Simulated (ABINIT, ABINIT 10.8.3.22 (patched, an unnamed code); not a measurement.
**A GW run on Li2HN (R3m) in ABINIT, with inputs changed**

A base run on Li2HN (R3m), then changed inputs.

Method: PBEsol and many-body steps on it, plane waves, in ABINIT 10.8.3.22 (patched build).

**1. The structure**

It takes space group R3m (No. 160, trigonal). Conventional cell: a = 3.603 Å, b = 3.603 Å, c = 9.097 Å, α = 90.00°, β = 90.00°, γ = 120.00°. Nearest to Li lie 1 H at 1.76 Å and 3 N at 2.09 Å. Li has 4 N at 2.07 to 2.29 Å and 3 H at 2.08 Å nearest. Nearest to H lie 1 N at 1.03 Å and 4 Li at 1.76 to 2.08 Å. Nearest to N lie 1 H at 1.03 Å and 7 Li at 2.07 to 2.29 Å. Farther neighbours and most contacts between anions are not listed.

As a file:

```cif
data_structure
_symmetry_space_group_name_H-M 'P 1'
_symmetry_Int_Tables_number 1
_cell_length_a 3.6773
_cell_length_b 3.6773
_cell_length_c 3.6773
_cell_angle_alpha 58.669
_cell_angle_beta 58.669
_cell_angle_gamma 58.669
_cell_volume 34.09
loop_
_atom_site_label
_atom_site_type_symbol
_atom_site_fract_x
_atom_site_fract_y
_atom_site_fract_z
_atom_site_occupancy
Li1 Li 0.28221 0.28221 0.28221 1
Li2 Li 0.74725 0.74725 0.74725 1
H3 H 0.08852 0.08852 0.08852 1
N4 N 0.97503 0.97503 0.97503 1
```

The cell and positions are those that the Materials Project relaxed with its own functionals (PBE, PBE+U or r2SCAN), kept fixed.

**2. Screening, 4×4×4 mesh, 37 bands, screening to 114.3 eV**

This step: ABINIT 10.8.3.22 (patched build); RPA screening on PBEsol, plane waves, norm-conserving pseudopotentials.

The RPA dielectric matrix is built and inverted for each q.

File run.abi:

```
acell 3*1.0 Angstrom
rprim 
  1.801550854310 1.040125870694 3.032341226900
  -1.801550854310 1.040125870694 3.032341226900
  0.000000000000 -2.080251741389 3.032341226900
ntypat 3
znucl 3 1 7
natom 4
typat 1 1 2 3
xred 
  0.282210000000 0.282210000000 0.282210000000
  0.747246000000 0.747246000000 0.747246000000
  0.088517000000 0.088517000000 0.088517000000
  0.975026000000 0.975026000000 0.975026000000
pp_dirpath "pseudos"
pseudos "Li.upf, H.upf, N.upf"
ecut 36
ngkpt 4 4 4
nshiftk 1
shiftk 0 0 0
kptopt 1
chksymbreak 0
istwfk *1
occopt 1
irdwfk 1
optdriver 3
nband 37
ecuteps 4.2
inclvkb 2
awtr 1
symchi 1
indata_prefix "in"
outdata_prefix "out"
tmpdata_prefix "tmp"
```

On the command line:

```sh
> abinit run.abi > log
```

Log:

```text
.Version 10.8.3.22 of ABINIT. v10.8.2 released Aug 2026.

 Symmetries : space group R3 m (#160); Bravais hR (rhombohedral)
[... echo of the input left out ...]
== DATASET  1 ==================================================================
-   mpi_nproc: 1, omp_nthreads: -1 (-1 if OMP is not activated)

--- !DatasetInfo
iteration_state: {dtset: 1, }
dimensions: {natom: 4, nkpt: 13, mband: 37, nsppol: 1, nspinor: 1, nspden: 1, mpw: 2393, }
cutoff_energies: {ecut:  36.0, pawecutdg:  -1.0, }
electrons: {nelect:   1.20000000E+01, charge:   0.00000000E+00, occopt:   1.00000000E+00, tsmear:   1.00000000E-02, }

 SCREENING: Calculation of the susceptibility and dielectric matrices

 Based on a program developped by R.W. Godby, V. Olevano, G. Onida, and L. Reining.
 Incorporated in ABINIT by V. Olevano, G.-M. Rignanese, and M. Torrent.
.Using double precision arithmetic ; gwpc =  8

[... cell and pseudopotentials left out ...]
--------------------------------------------------------------------------------

 ==== K-mesh for the wavefunctions ====
 Number of points in the irreducible wedge :    13
[... list of points left out ...]
 Together with  6 symmetry operations and time-reversal symmetry
 yields    64 points in the full Brillouin Zone.

 ==== Q-mesh for the screening function ====
 Number of points in the irreducible wedge :    13
[... list of points left out ...]
 Together with  6 symmetry operations and time-reversal symmetry
 yields    64 points in the full Brillouin Zone.

 setmesh: FFT mesh size selected  =    25x   25x   25
          total number of points  =        15625

 vcoul_init : cutoff-mode = AUXILIARY_FUNCTION
 q-points for optical limit:   1
     1)      0.000010    0.000020    0.000030

- screening: taking advantage of time-reversal symmetry
- Maximum band index for partially occupied states nbvw = 6
- Remaining bands to be divided among processors   nbcw = 31
- Number of bands treated by each node ~31

 Number of electrons calculated from density =   12.0000; Expected =   12.0000
 average of density, n =  0.052158
 r_s =    1.6603
 omega_plasma =   22.0301 [eV]

 calculating chi0 at frequencies [eV] :
  1    0.000000E+00    0.000000E+00
  2    0.000000E+00    2.203013E+01

--------------------------------------------------------------------------------
  q-point number  1        q = ( 0.000000, 0.000000, 0.000000) [r.l.u.]
--------------------------------------------------------------------------------
[... chi0 elements left out ...]
 For q-point:  0.000010 0.000020 0.000030
  dielectric constant =   3.6342
  dielectric constant without local fields =   4.1518

  Average fulfillment of the sum rule on Im[epsilon] for q-point    1 :     50.84  [%]
[... wings left out ...]
  q-point number  2        q = ( 0.250000, 0.000000, 0.000000) [r.l.u.]
--------------------------------------------------------------------------------
[... chi0 elements left out ...]
  Average fulfillment of the sum rule on Im[epsilon] for q-point    2 :     68.56  [%]

 [... 11 further q-points ...]
```

Run time: 21 s. Hardware: 1 MPI rank of Arm Neoverse V1, shared host; peak memory 0.19 GiB.

Numbers from this step:

```
ε∞ with local fields, on this mesh, along the program's q direction : 3.634
the same without local fields                                       : 4.152
plasma frequency                                                    : 22.03 eV
plane waves in the screening matrix                                 : 101
```

Local fields lower ε∞ by 12 %. On a Γ-centred mesh this coarse the value itself is usually too large, while a short band sum pulls it down.

**3. Base**

The self-energy is evaluated for the states that the input lists, and the levels follow from it, in one-shot runs by the linearised quasiparticle equation.

This step: G0W0 on PBEsol, plane waves, norm-conserving pseudopotentials.

run.abi, as its differences from that of step 2:

```diff
@@ -25,8 +25,15 @@
 irdwfk 1
-optdriver 3
+optdriver 4
 nband 37
+gwcalctyp 0
+ecutsigx 36
+symsigma 1
+nkptgw 1
+kptgw 
+  0.0000000000 0.0000000000 0.0000000000
+bdgw 
+  5 8
 ecuteps 4.2
-inclvkb 2
-awtr 1
-symchi 1
+irdscr 1
+ppmodel 1
 indata_prefix "in"
```

On the command line:

```sh
> abinit run.abi > log
```

Log:

```text
.Version 10.8.3.22 of ABINIT. v10.8.2 released Aug 2026.

 Symmetries : space group R3 m (#160); Bravais hR (rhombohedral)
[... echo of the input left out ...]
== DATASET  1 ==================================================================
-   mpi_nproc: 1, omp_nthreads: -1 (-1 if OMP is not activated)

--- !DatasetInfo
iteration_state: {dtset: 1, }
dimensions: {natom: 4, nkpt: 13, mband: 37, nsppol: 1, nspinor: 1, nspden: 1, mpw: 2393, }
cutoff_energies: {ecut:  36.0, pawecutdg:  -1.0, }
electrons: {nelect:   1.20000000E+01, charge:   0.00000000E+00, occopt:   1.00000000E+00, tsmear:   1.00000000E-02, }

 SIGMA: Calculation of the GW corrections

 Based on a program developped by R.W. Godby, V. Olevano, G. Onida, and L. Reining.
 Incorporated in ABINIT by V. Olevano, G.-M. Rignanese, and M. Torrent.
.Using double precision arithmetic ; gwpc =  8

[... cell and pseudopotentials left out ...]
--------------------------------------------------------------------------------

 ==== K-mesh for the wavefunctions ====
 Number of points in the irreducible wedge :    13
[... list of points left out ...]
 Together with  6 symmetry operations and time-reversal symmetry
 yields    64 points in the full Brillouin Zone.

 ==== Q-mesh for screening function ====
 Number of points in the irreducible wedge :    13
[... list of points left out ...]
 Together with  6 symmetry operations and time-reversal symmetry
 yields    64 points in the full Brillouin Zone.

 vcoul_init : cutoff-mode = AUXILIARY_FUNCTION
 q-points for optical limit:   1
     1)      0.000010    0.000020    0.000030
 setmesh: FFT mesh size selected  =    40x   40x   40
          total number of points  =        64000

 Number of electrons calculated from density =   12.0000; Expected =   12.0000
 average of density, n =  0.052158
 r_s =    1.6603
 omega_plasma =   22.0301 [eV]

 === KS Band Gaps ===
  >>>> For spin  1
   Minimum direct gap =   2.4084 [eV], located at k-point      :   0.0000  0.0000  0.0000
   Fundamental gap    =   2.4084 [eV], Top of valence bands at :   0.0000  0.0000  0.0000
                                       Bottom of conduction at :   0.0000  0.0000  0.0000
 SIGMA fundamental parameters:
 PLASMON POLE MODEL  1
 number of plane-waves for SigmaX                 2373
 number of plane-waves for SigmaC and W            101
 number of plane-waves for wavefunctions          2373
 number of bands                                    37
 number of independent spin polarizations            1
 number of spinorial components                      1
 number of k-points in IBZ                          13
 number of q-points in IBZ                          13
 number of symmetry operations                       6
 number of k-points in BZ                           64
 number of q-points in BZ                           64
 number of frequencies for dSigma/dE                 9
 frequency step for dSigma/dE [eV]                0.25
 number of omega for Sigma on real axis              0
 max omega for Sigma on real axis  [eV]           0.00
 zcut for avoiding poles [eV]                     0.10

 EPSILON^-1 parameters (SCR file):
 dimension of the eps^-1 matrix on file            101
 dimension of the eps^-1 matrix used               101
 number of plane-waves for wavefunctions          2373
 number of bands                                    37
 number of q-points in IBZ                          13
 number of frequencies                               2
 number of real frequencies                          1
 number of imag frequencies                          1

 matrix elements of self-energy operator (all in [eV])

 Perturbative Calculation

--- !SelfEnergy_ee
iteration_state: {dtset: 1, }
kpoint     : [   0.000,    0.000,    0.000, ]
spin       : 1
KS_gap     :    2.408
QP_gap     :    3.936
Delta_QP_KS:    1.528
data: !SigmaeeData |
     Band     E0 <VxcDFT>   SigX SigC(E0)      Z dSigC/dE  Sig(E)    E-E0       E
        5   1.344 -15.942 -19.982   3.322   0.772  -0.296 -16.495  -0.554   0.791
        6   1.344 -15.942 -19.982   3.322   0.772  -0.296 -16.495  -0.554   0.791
        7   3.753 -10.253  -5.816  -3.247   0.819  -0.221  -9.279   0.974   4.727
        8   8.129  -9.332  -4.079  -3.695   0.824  -0.213  -8.048   1.284   9.412

== END DATASET(S) ==============================================================
================================================================================

 -outvars: echo values of variables after computation  --------
           etotal      0.0000000000E+00
            nband          37
             nkpt          13
          spgroup         160
 [... the other variables as echoed above ...]

 Calculation completed.
```

Run time: 3.4 s. Hardware: 1 MPI rank; peak memory 0.2 GiB.

Numbers from this step:

```yaml
g0w0_gap_on_the_points_computed: 3.936 eV
starting_gap_on_the_mesh: 2.408 eV
k_of_the_valence_top: 0, 0, 0
k_of_the_conduction_bottom: 0, 0, 0
z_at_the_valence_top: 0.772
z_at_the_conduction_bottom: 0.819
least_direct_g0w0_gap_on_the_computed_points: 3.936 eV
```

The gap on the mesh goes from 2.41 eV to 3.94 eV, a correction of +1.53 eV.

**4. Broadening of the poles**

run.abi, as its differences from that of step 3:

```diff
@@ -38,2 +38,3 @@
 ppmodel 1
+zcut 0.5 eV
 indata_prefix "in"
```

On the command line:

```sh
> abinit run.abi > log
```

Log:

```text
.Version 10.8.3.22 of ABINIT. v10.8.2 released Aug 2026.

 Symmetries : space group R3 m (#160); Bravais hR (rhombohedral)
[... echo of the input left out ...]
== DATASET  1 ==================================================================
-   mpi_nproc: 1, omp_nthreads: -1 (-1 if OMP is not activated)

--- !DatasetInfo
iteration_state: {dtset: 1, }
dimensions: {natom: 4, nkpt: 13, mband: 37, nsppol: 1, nspinor: 1, nspden: 1, mpw: 2393, }
cutoff_energies: {ecut:  36.0, pawecutdg:  -1.0, }
electrons: {nelect:   1.20000000E+01, charge:   0.00000000E+00, occopt:   1.00000000E+00, tsmear:   1.00000000E-02, }

 SIGMA: Calculation of the GW corrections

 Based on a program developped by R.W. Godby, V. Olevano, G. Onida, and L. Reining.
 Incorporated in ABINIT by V. Olevano, G.-M. Rignanese, and M. Torrent.
.Using double precision arithmetic ; gwpc =  8

[... cell and pseudopotentials left out ...]
--------------------------------------------------------------------------------

 ==== K-mesh for the wavefunctions ====
 Number of points in the irreducible wedge :    13
[... list of points left out ...]
 Together with  6 symmetry operations and time-reversal symmetry
 yields    64 points in the full Brillouin Zone.

 ==== Q-mesh for screening function ====
 Number of points in the irreducible wedge :    13
[... list of points left out ...]
 Together with  6 symmetry operations and time-reversal symmetry
 yields    64 points in the full Brillouin Zone.

 vcoul_init : cutoff-mode = AUXILIARY_FUNCTION
 q-points for optical limit:   1
     1)      0.000010    0.000020    0.000030
 setmesh: FFT mesh size selected  =    40x   40x   40
          total number of points  =        64000

 Number of electrons calculated from density =   12.0000; Expected =   12.0000
[...]
number of k-points in IBZ                          13
 number of q-points in IBZ                          13
 number of symmetry operations                       6
 number of k-points in BZ                           64
 number of q-points in BZ                           64
 number of frequencies for dSigma/dE                 9
 frequency step for dSigma/dE [eV]                0.25
 number of omega for Sigma on real axis              0
 max omega for Sigma on real axis  [eV]           0.00
 zcut for avoiding poles [eV]                     0.50

 EPSILON^-1 parameters (SCR file):
 dimension of the eps^-1 matrix on file            101
 dimension of the eps^-1 matrix used               101
 number of plane-waves for wavefunctions          2373
 number of bands                                    37
 number of q-points in IBZ                          13
 number of frequencies                               2
 number of real frequencies                          1
 number of imag frequencies                          1

 matrix elements of self-energy operator (all in [eV])

 Perturbative Calculation

--- !SelfEnergy_ee
iteration_state: {dtset: 1, }
kpoint     : [   0.000,    0.000,    0.000, ]
spin       : 1
KS_gap     :    2.408
QP_gap     :    3.936
Delta_QP_KS:    1.528
data: !SigmaeeData |
     Band     E0 <VxcDFT>   SigX SigC(E0)      Z dSigC/dE  Sig(E)    E-E0       E
        5   1.344 -15.942 -19.982   3.322   0.772  -0.296 -16.495  -0.554   0.791
        6   1.344 -15.942 -19.982   3.322   0.772  -0.296 -16.495  -0.554   0.791
        7   3.753 -10.253  -5.816  -3.247   0.819  -0.221  -9.279   0.974   4.727
        8   8.129  -9.332  -4.079  -3.695   0.824  -0.213  -8.048   1.284   9.413

== END DATASET(S) ==============================================================
================================================================================

 -outvars: echo values of variables after computation  --------
           etotal      0.0000000000E+00
            nband          37
             nkpt          13
          spgroup         160
 [... the other variables as echoed above ...]

 Calculation completed.
```

Run time: 3.4 s. Hardware: 1 MPI rank; peak memory 0.2 GiB.

Numbers from this step:

| Quantity | Value |
| --- | --- |
| G0W0 gap on the points computed | 3.936 eV |
| starting gap on the mesh | 2.408 eV |
| k of the valence top | 0, 0, 0 |
| k of the conduction bottom | 0, 0, 0 |
| Z at the valence top | 0.772 |
| Z at the conduction bottom | 0.819 |
| least direct G0W0 gap on the computed points | 3.936 eV |

Against G0W0 in ABINIT (4×4×4 mesh, 37 bands, screening to 114.3 eV, Godby-Needs plasmon pole), the gap moves by +0.000 eV.

**5. A keyword of another program**

run.abi, as its differences from that of step 4:

```diff
@@ -38,3 +38,3 @@
 ppmodel 1
-zcut 0.5 eV
+ecut_chi 100
 indata_prefix "in"
```

On the command line:

```sh
> abinit run.abi > log
```

Log:

```text
.Version 10.8.3.22 of ABINIT. v10.8.2 released Aug 2026.

 Symmetries : space group R3 m (#160); Bravais hR (rhombohedral)
================================================================================
 Values of the parameters that define the memory need of the present run
     intxc =       0    ionmov =       0      iscf =       7    lmnmax =       4
     lnmax =       4     mgfft =      40  mpssoang =       2    mqgrid =    3001
     natom =       4  nloc_mem =       1    nspden =       1   nspinor =       1
    nsppol =       1      nsym =       6    n1xccc =    2501    ntypat =       3
    occopt =       1   xclevel =       2
-    mband =          37        mffmem =           1         mkmem =          13
       mpw =        2393          nfft =       64000          nkpt =          13
================================================================================
  Rough estimation (10% accuracy) of disk space for files :
================================================================================

--------------------------------------------------------------------------------
------------- Echo of variables that govern the present computation ------------
--------------------------------------------------------------------------------
 -outvars: echo values of preprocessed input variables --------
            acell      1.8897261259E+00  1.8897261259E+00  1.8897261259E+00 Bohr

             bdgw           5       8
      chksymbreak           0
             ecut      3.60000000E+01 Hartree
          ecuteps      4.20000000E+00 Hartree
         ecutsigx      3.60000000E+01 Hartree
          ecutwfn      3.60000000E+01 Hartree
-          fftalg         112
           irdscr           1
           irdwfk           1

              ixc     -116133
[...]
kptrlatt        4    0    0      0    4    0      0    0    4
          kptrlen      2.72355017E+01
P           mkmem          13
            natom           4
            nband          37
            ngfft          40      40      40
             nkpt          13
           nkptgw           1
           npweps         101
          npwsigx        2373
           npwwfn        2373
             nsym           6
           ntypat           3
              occ      2.000000  2.000000  2.000000  2.000000  2.000000  2.000000
                       0.000000  0.000000  0.000000  0.000000  0.000000  0.000000
                       0.000000  0.000000  0.000000  0.000000  0.000000  0.000000
                       0.000000  0.000000  0.000000  0.000000  0.000000  0.000000
                       0.000000  0.000000  0.000000  0.000000  0.000000  0.000000
                       0.000000  0.000000  0.000000  0.000000  0.000000  0.000000
                       0.000000
        optdriver           4
            rprim      1.8015508543E+00  1.0401258707E+00  3.0323412269E+00
[...]
spgroup         160

             xred      2.8221000000E-01  2.8221000000E-01  2.8221000000E-01
[...]
8.8517000000E-02  8.8517000000E-02  8.8517000000E-02
                       9.7502600000E-01  9.7502600000E-01  9.7502600000E-01
            znucl        3.00000    1.00000    7.00000

================================================================================

 chkinp: Checking input parameters for consistency.

--- !ERROR
message: |
    Found token: `ECUT_CHI` in the input file.
    This name is not one of the registered input variable names (see
    Action: check your input file. Perhaps you mistyped the input variable,
    or specified "img", although this was not permitted for this input variable.

--- from the log ---
Found token: `ECUT_CHI` in the input file.
    This name is not one of the registered input variable names (see
    Action: check your input file. Perhaps you mistyped the input variable,
    or specified "img", although this was not permitted for this input variable.
```

It took 0.2 s on 1 MPI rank; peak memory 0.05 GiB.

The run stopped with an error after 0.2 s.

The program's words: Found token: `ECUT_CHI` in the input file. This name is not one of the registered input variable names (see Action: check your input file. Perhaps you mistyped the input variable, or specified "img", although this was not permitted for this input variable.

The fault put into this input: a keyword of another program.

**6. Side by side**

Times are wall times on 1 MPI rank of Arm Neoverse V1, shared host, good to a factor of about two. A run's time includes the screening step that it read.

```tsv
run	mesh	bands	screening cutoff (eV)	DFT gap (eV)	gap on the mesh (eV)	direct (eV)	ε∞ used	time
base	4×4×4	37	114.3	2.408	3.936	3.936	3.63	24 s
broadening of the poles	4×4×4	37	114.3	2.408	3.936	3.936	3.63	24 s
```

**7. Results**

```
base                    : 3.936 eV
broadening of the poles : 3.936 eV
known limits            : not at the basis limit; coarse k mesh
```

What this shows: Broadening of the poles: no change against base (keys changed: zcut). Bands and cutoff are finite, so the gap is not at the basis limit. The miss can reach some tenths of an eV and take either sign; the mesh is an error of its own. In the G0W0 runs levels were corrected at 1 k point alone, so a gap called «on the mesh» is the least over those, and an edge elsewhere would be missed. The 4×4×4 mesh is coarse for this cell, which bears on the long-range parts of exchange and screening.

[Paths, hosts, dates, memory and timing lines, banners, echoed tables and standing remarks are left out of the program output.]

[Logs are printed without paths, hosts, clocks, repeated set-up lines and the standing remarks that a program may print on its own settings, such as how far it seeks lower states.]

[Runs of the session that timed out or met a known fault of the program may be left out.]

[Hosts, paths, dates, database ids (printed as entryN), source tags and the programs' standing remarks are cut or masked in the printed files.]

[G0W0 gaps are taken among the corrected bands and points alone; a level outside them can change the order at an edge.]

[Where the unnamed code stands beside ABINIT at settings called matched, ABINIT's density can come from a denser mesh and the files from another edition; pairs whose starting gaps differed by over 0.03 eV were left out, so agreement reads better than it is.]
